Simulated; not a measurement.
## Where Li_i (8-fold void) puts its levels in the gap of Li9S3N (Pm-3m)

Aim: at which Fermi levels does Li_i (8-fold void) in Li9S3N (Pm-3m) change its charge? The model is a cell of 104 host atoms with 1 Li put in.

Program: an electronic-structure code. Level of theory: place-levels on PBEsol runs: charge-transition levels and formation energies with image-charge correction and potential alignment at the atomic sites. Results are calculated unless marked as measured.

### Step 1. The starting structure

The cell holds 105 atoms: 73 Li, 24 S and 8 N. Cell: a = 10.909 Å, b = 10.909 Å, c = 10.909 Å, α = 90.0°, β = 90.0°, γ = 90.0°. It derives from Li9S3N (space group Pm-3m). Nearest the centre at fractional (0.000, 0.000, 0.250): Li105 at 0.00 Å, Li9 at 2.28 Å, Li53 at 2.28 Å, Li34 at 2.28 Å, Li81 at 2.28 Å, Li57 at 2.28 Å, Li30 at 2.28 Å, Li2 at 2.28 Å.

Screening for the image-charge correction: ε∞ = 4.54, ε0 = 11.18, from a response run on this crystal (DFPT, PBEsol) at that run's own cell.

The cell's shortest repeat is 10.9 Å.

### Step 2. Charge states

A transition level is the Fermi level at which two charge states cost the same, so each charge needs its own total energy, at its own relaxed structure.

Random displacements of about 0.05 Å break the site symmetry at the start, so that the relaxation can reach a distorted minimum if there is one. Forces are taken at one point at (¼, ¼, ¼). The cell holds 1 electron more than the neutral one, with a uniform background that keeps it neutral on the whole.

The sampling was tested on the host first: at the k-points planned (1x1x1 shifted 0.25 0.25 0.25) its energy lies 0.000 eV an atom from the dense-mesh value, under the bound of 0.02 eV set for this test; that bounds the host's error, not the defect's.

One of the inputs; charge, spin and start change from state to state.

The input, qm1.relax/input.yaml:

```yaml
crystal:
  lattice:
    - [5.45472802, 0.0, 0.0]
    - [0.0, 5.45472802, 0.0]
    - [0.0, 0.0, 5.45472802]
  atoms:
    - { symbol: Li, position: [0.78303726, 0.21696274, 0.78303726] }
    - { symbol: Li, position: [0.21696274, 0.21696274, 0.21696274] }
    - { symbol: Li, position: [0.78303726, 0.78303726, 0.78303726] }
    - { symbol: Li, position: [0.21696274, 0.78303726, 0.21696274] }
    - { symbol: Li, position: [0.78303726, 0.21696274, 0.21696274] }
    - { symbol: Li, position: [0.78303726, 0.78303726, 0.21696274] }
    - { symbol: Li, position: [0.5, 0.5, 0.5] }
    - { symbol: Li, position: [0.21696274, 0.78303726, 0.78303726] }
    - { symbol: Li, position: [0.21696274, 0.21696274, 0.78303726] }
    - { symbol: S, position: [0.5, 0.5, 0.0] }
    - { symbol: S, position: [0.0, 0.5, 0.5] }
    - { symbol: S, position: [0.5, 0.0, 0.5] }
    - { symbol: "N", position: [0.0, 0.0, 0.0] }
  supercell: [2, 2, 2]
  defects: [{ interstitial: { symbol: Li, position: [0.0, 0.0, 0.25] } }]
total_charge: -1
basis:
  ecutwfc: 420
  xc_grid: 2
hamiltonian:
  xc: pbesol
kpoints:
  mp_grid: { grid: [1, 1, 1], shift: [0.25, 0.25, 0.25] }
scf:
  occupations: { method: fixed }
  max_iter: 60
output:
  forces: true
  charged_corrections: { epsilon: 4.54, static_epsilon: 11.18 }
relax:
  f_tol: 0.02
  max_steps: 80
  random_displacement: { amplitude: 0.05, seed: 3865 }
checkpoint:
  write: "../qm1.relax.run"
  compress: false
  write_wavefunctions: true
  write_every: 100000
```

Started as:

```bash
$ dft run input.yaml --threads 4 --pin off --max-ram 7536MiB --backend cpu --events-out ev --progress --plain --runs-dir out
```

The relaxed structure is kept and the sampling changed to a 2×2×2 shifted mesh.

The run of this state that the levels use, under PBEsol:

The input, qm1.point/input.yaml:

```yaml
crystal:
  checkpoint: "../qm1.relax.run"
  host: checkpoint
total_charge: -1
basis:
  ecutwfc: 420
  xc_grid: 2
hamiltonian:
  xc: pbesol
kpoints:
  mp_grid: { grid: [2, 2, 2], shift: [0.5, 0.5, 0.5] }
scf:
  occupations: { method: fermi_dirac, width: 0.01 }
  max_iter: 60
output:
  forces: true
  eigenvalues: true
  charged_corrections:
    epsilon: 4.54
    static_epsilon: 11.18
    defect_position: [0.0, 0.0, 0.25]
  eigenstates: { localisation: true }
  populations: true
  band_densities: [{ bands: [v1, v1] }, { bands: [c1, c1] }]
  write_density: true
  write_potential: true
  volumetric_format: npy
checkpoint:
  read: "../qm1.relax.run"
  write: "../qm1.point.run"
  compress: false
  write_wavefunctions: false
  write_every: 100000
```

Relaxations under PBEsol at one point at (¼, ¼, ¼); times on 4 threads of Arm Neoverse V1, shared host:

```tsv
charge	moment (μB)	occupations	outcome	steps	largest displacement against the far atoms (Å)	time
−1	0	fixed	converged	18	0.18	5.6 min
0	1	fixed	converged	5	0.16	4 min
+1	0	fixed	converged	4	0.16	88 s
−1	2	fixed	converged	4	0.17	3.1 min
```

Single points under PBEsol at a 2×2×2 shifted mesh; times on 4 threads of Arm Neoverse V1, shared host:

```tsv
charge	moment (μB)	occupations	outcome	time
−1	0	fermi-dirac	converged	3 min
0	1	fermi-dirac	converged	7.3 min
+1	0	fermi-dirac	converged	3.7 min
−1	2	fermi-dirac	converged	7.4 min
```

Distances (Å) from Li105 to the nearest atoms after relaxation with PBEsol:

```tsv
charge	moment (μB)	1.	2.	3.	4.	5.	6.
−1	0	Li 2.43	Li 2.43	Li 2.44	Li 2.44	Li 2.44	Li 2.45
−1	2	Li 2.43	Li 2.43	Li 2.43	Li 2.43	Li 2.44	Li 2.44
0	1	Li 2.43	Li 2.43	Li 2.43	Li 2.43	Li 2.43	Li 2.43
+1	0	Li 2.43	Li 2.43	Li 2.43	Li 2.43	Li 2.43	Li 2.43
```

### Step 3. Placing the levels, PBEsol

A charged cell interacts with its images and the background, and its potential has another zero than the host's. place-levels removes the first by a point-charge model, screened by the static dielectric constant since the ions have relaxed around the charge, and the second by comparing potentials at atoms far from the defect.

The host is a run of the defect-free crystal in the same cutoffs, grids and k-points, so that basis and sampling errors cancel in part in the differences. Its band edges come from a run of the primitive cell that searches the zone for them. Chemical potentials are energies per atom of Li (bcc), run with the same functional and cutoff.

The input, levels.point.yaml:

```yaml
host:
  run: host.point.run
  levels_from: { run: edges.point.run }
states: [qm1.point.run, q0_M1.point.run, qp1.point.run, qm1_M2.point.run]
geometry_from:
  qm1.point.run: qm1.relax.run
  q0_M1.point.run: q0_M1.relax.run
  qp1.point.run: qp1.relax.run
  qm1_M2.point.run: qm1_M2.relax.run
  host.point.run: host.relax.run
chemical_potentials:
  Li:
    energy: -202.99658
    dataset: "<sha256 of the dataset>"
epsilon: 4.54
static_epsilon: 11.18
vertical:
  - { from: qm1.point.run, to: qm1.point_neutral.run }
  - { from: qp1.point.run, to: qp1.point_neutral.run }
  - { from: qm1_M2.point.run, to: qm1_M2.point_neutral.run }
```

Started as:

```bash
$ dft place-levels levels.point.yaml -- --threads 4 --pin off --max-ram 7536MiB
```

Numbers of over 12 decimals in the logs are rounded to 6 here.

Output:

```text
[... repeated set-up lines and file paths are left out, and long positions are rounded to six places ...]
(+1/0) 2.436 eV above the valence edge (+2.689 eV without the band-filling correction), in the conduction band
(0/-1) 2.454 eV above the valence edge (+2.891 eV without the band-filling correction), in the conduction band
formation energy of charge +1: -1.062 eV with the Fermi level at the valence edge
formation energy of charge 0: +1.374 eV with the Fermi level at the valence edge
formation energy of charge -1: +3.828 eV with the Fermi level at the valence edge
vertical -1 to 0: no energy, since no alignment is typed
  the change from vertical[0].from (qm1.point.run) to vertical[0].to (qm1.point_neutral.run): by its potential at epsilon 4.54 it stands at 0.999 0.001 0.751, with an rms radius of about 7.9 Å (4.7 4.3 4.6 Å across the planes of the cell's vectors); [...]
vertical +1 to 0: no energy, since no alignment is typed
  the change from vertical[1].from (qp1.point.run) to vertical[1].to (qp1.point_neutral.run): by its potential at epsilon 4.54 it is spread over the cell along a vector, with an rms radius of about 7.9 Å (4.2 4.2 5.3 Å across the planes of the cell's [...]
vertical -1 to 0: no energy, since no alignment is typed
  the change from vertical[2].from (qm1_M2.point.run) to vertical[2].to (qm1_M2.point_neutral.run): by its potential at epsilon 4.54 it stands at 0.997 0.001 0.752, with an rms radius of about 7.7 Å (4.6 4.6 4.1 Å across the planes of the cell's vectors); [...]
  edges by pbesol of host.levels_from (edges.point.run), its mesh sampled to repeats of 27.27 Å (the valence edge +0.075 eV and the conduction edge -0.572 eV from those of the host's own run), gap 2.365 eV; the host is sampled to repeats of 30.86 Å
  the defect's cells are sampled to repeats of 30.86 Å, like sampling
  charge +1: -39199.7750 eV with its correction of +0.227 eV, at epsilon 11.18, aligned at sites: +0.0600 eV, mean over 54 atomic sites at or beyond 5.45 Å from the defect at [0.0000, 0.0000, 0.2500], with +0.000000 for the charge's moments and without [...]
  charge 0: +0.000 eV for its dipole among its images, +0.000 omitted
  states[1] (q0_M1.point.run): levels filled in part (TS 0.001 eV): its energy is of no whole electron's
  charge -1: -39186.8242 eV with its correction of +0.019 eV, at epsilon 11.18, aligned at sites: +0.1487 eV, mean over 54 atomic sites at or beyond 5.45 Å from the defect at [0.0000, 0.0000, 0.2500], with +0.000000 for the charge's moments and without [...]
  charge -1: states[0] (qm1.point.run) stands 0.060 eV higher, with a moment of 0.00 μB against 2.00
  states[0] (qm1.point.run): levels filled in part (TS 0.002 eV): its energy is of no whole electron's
  of states[2] (qp1.point.run): it parts from the run at its places by a charge that spreads by about 5.3 Å along one vector (1.9 Å or more is wide), by its potential at epsilon 4.54, taken for that of held ions (one typed too small widens it), where the cell [...]
  of states[1] (q0_M1.point.run): a band-filling correction moves a carrier to the host's band edge, which changes its energy by -0.253 eV; its displacements don't fall off away from the defect: farther atoms stand 0.023 Å off the host's places. [...]
  of states[3] (qm1_M2.point.run): it parts from the run at its places by a charge that spreads by about 4.6 Å along one vector (1.9 Å or more is wide), by its potential at epsilon 4.54, taken for that of held ions (one typed too small widens it), where the [...]
  of states[0] (qm1.point.run): it parts from the run at its places by a charge that spreads by about 4.7 Å along one vector (1.9 Å or more is wide), by its potential at epsilon 4.54, taken for that of held ions (one typed too small widens it), where the cell [...]
  vertical[0].from (qm1.point.run): levels filled in part (TS 0.002 eV): its energy is of no whole electron's
  of vertical[0].from (qm1.point.run): its displacements don't fall off away from the defect: farther atoms stand 0.029 Å off the host's places. [...]
  of vertical[0].to (qm1.point_neutral.run): its displacements don't fall off away from the defect: farther atoms stand 0.029 Å off the host's places. [...]
  of vertical[1].from (qp1.point.run): its displacements don't fall off away from the defect: farther atoms stand 0.015 Å off the host's places. [...]
  vertical[1].to (qp1.point_neutral.run): levels filled in part (TS 0.009 eV): its energy is of no whole electron's
  of vertical[1].to (qp1.point_neutral.run): its displacements don't fall off away from the defect: farther atoms stand 0.015 Å off the host's places. [...]
  of vertical[2].from (qm1_M2.point.run): its displacements don't fall off away from the defect: farther atoms stand 0.022 Å off the host's places. [...]
  vertical[2].to (qm1_M2.point_neutral.run): levels filled in part (TS 0.013 eV): its energy is of no whole electron's
  of vertical[2].to (qm1_M2.point_neutral.run): its displacements don't fall off away from the defect: farther atoms stand 0.022 Å off the host's places. [...]
```

Elapsed: 0.64 s, on 4 threads of Arm Neoverse V1, shared host.

Levels between the charges placed, in eV above the valence top:

```tsv
	gap (eV)	(+1/0)	(0/−1)
PBEsol	2.37	2.44	2.45
```

Corrections by state:

```tsv
charge	moment (μB)	image terms and alignment (eV)	band filling (eV)	ε used	over the lowest of its charge, as the program ranks them, band filling apart (eV)
+1	0.0	0.227	-	11.18	0.000
0	1.0	0.000	-0.253	-	0.000
−1	2.0	0.019	-0.691	11.18	0.000
−1	0.0	0.018	-	11.18	0.060
```

The charged structures listed were also run neutral, and place-levels reads from each pair, by the potential or the spins, how wide the charge is by which they differ; that can be the carrier of either run.

```tsv
charge	rms radius (Å)	spread where it is widest against the cell (Å)	wide from (Å)	reading
+1	7.9	5.27	1.89	wide
−1	7.7	4.58	1.89	wide
```

The neutral runs of these pairs need not share the spin of the lowest neutral state, and very wide values only mean spread over the cell.

From the program's caveats on the states, each cut to its opening words:

- charge +1: it parts from the run at its places by a charge that spreads by about 5.3 Å along one vector (1.9 Å or more is wide), by its potential at epsilon 4.54, taken [...]
- charge +1: its displacements don't fall off away from the defect: farther atoms stand 0.015 Å off the host's places
- charge 0 (1 μB): a band-filling correction moves a carrier to the host's band edge, which changes its energy by -0.253 eV
- charge 0 (1 μB): its displacements don't fall off away from the defect: farther atoms stand 0.023 Å off the host's places
- charge −1 (2 μB): it parts from the run at its places by a charge that spreads by about 4.6 Å along one vector (1.9 Å or more is wide), by its potential at epsilon 4.54, taken [...]
- charge −1 (2 μB): a band-filling correction moves a carrier to the host's band edge, which changes its energy by -0.691 eV
- charge −1 (2 μB): its displacements don't fall off away from the defect: farther atoms stand 0.022 Å off the host's places
- charge −1: it parts from the run at its places by a charge that spreads by about 4.7 Å along one vector (1.9 Å or more is wide), by its potential at epsilon 4.54, taken [...]
- charge −1: its displacements don't fall off away from the defect: farther atoms stand 0.029 Å off the host's places

Formation energies (eV), elemental references (Δμ(Li) = 0.00 eV):

```tsv
charge	Fermi level at the valence top	at the conduction bottom
+1	-1.06	1.30
0	1.37	1.37
−1	3.83	1.46
```

### Step 4. The same at the relaxations' own k-points

The relaxations' own energies give the levels at their sampling, for comparison.

The input, levels.relax_mesh.yaml:

```yaml
host:
  run: host.relax.run
  levels_from: { run: edges.relax.run }
states: [qm1.relax.run, q0_M1.relax.run, qp1.relax.run, qm1_M2.relax.run]
chemical_potentials:
  Li:
    energy: -202.99658
    dataset: "<sha256 of the dataset>"
```

Started as:

```bash
$ dft place-levels levels.relax_mesh.yaml -- --threads 4 --pin off --max-ram 7536MiB
```

Output:

```text
[...]
formation energy of charge +1: -1.063 eV with the Fermi level at the valence edge
formation energy of charge 0: +1.374 eV with the Fermi level at the valence edge
formation energy of charge -1: +3.828 eV with the Fermi level at the valence edge
  edges by pbesol of host.levels_from (edges.relax.run), its mesh sampled to repeats of 27.27 Å (the valence edge +0.075 eV and the conduction edge -0.572 eV from those of the host's own run), gap 2.365 eV; the host is sampled to repeats of 15.43 Å
[... the lines on each state left out ...]
```

It took 0.21 s on 4 threads.

Levels between neighbouring charges, in eV above the valence top:

```tsv
	gap (eV)	(+1/0)	(0/−1)
one point at (¼, ¼, ¼)	2.37	2.44	2.45
a 2×2×2 shifted mesh	2.37	2.44	2.45
```

Going from one point at (¼, ¼, ¼) to a 2×2×2 shifted mesh moves formation energies against the elements by up to 0.00 eV; band-filling terms, which differ between samplings, are in these energies.

### Step 5. What came out

```json
{
  "gap of the host": "2.37 eV (PBEsol)",
  "level (plus 1/0)": "2.44 eV above the valence top, past the conduction bottom (2.69 eV above the valence top without the band-filling term)",
  "level (0/minus 1)": "2.45 eV above the valence top, past the conduction bottom (2.89 eV above the valence top without the band-filling term)",
  "lowest of the charges placed, just above the valence top (0.02 eV)": "+1",
  "lowest of the charges placed, just below the conduction bottom (0.02 eV)": "+1",
  "lowest formation energy at mid-gap of the charges run, elemental references": "0.12 eV"
}
```

**Reading.** Of the charges placed (−1, 0 and +1), +1 is the lowest from 0.02 eV above the valence top to 0.02 eV below the conduction bottom, a gap of 2.37 eV. Charges above +1 were not placed, so these runs say nothing of levels that involve them. States placed: +1 at 0 μB; 0 at 1 μB; −1 at 2 μB and 0 μB. Other spin states or structures, where not listed, weren't placed. The program finds carriers beyond a band edge of the host and adds a band-filling term at charge −1 (-0.69 eV) and 0 (-0.25 eV); steps to such a charge show no bound level, and a defect level inside a band would be read the same way. Going from one point at (¼, ¼, ¼) to a 2×2×2 shifted mesh moves formation energies against the elements by up to 0.00 eV; band-filling terms, which differ between samplings, are in these energies. What this leaves open: PBEsol makes the gap too small and tends to spread out bound carriers; where a gas molecule sets a chemical potential or the host's formation energy, its binding is uncorrected.

[Logs are printed without paths, hosts, clocks, repeated set-up lines and the standing remarks that a program may print on its own settings, such as how far it seeks lower states.]

[Hosts, paths, dates, database ids (printed as entryN), source tags and the programs' standing remarks are cut or masked in the printed files.]

[Where a table of states has a column of steps, it counts the stored structures, which are thinned; the runs took as many ionic steps or more.]

[A defect's name tells the site on which it was built; relaxed atoms can leave that site.]

[For some hosts the program warned that the k-mesh of the response run may be too coarse for force constants and the static dielectric constant; such warnings are not shown here.]
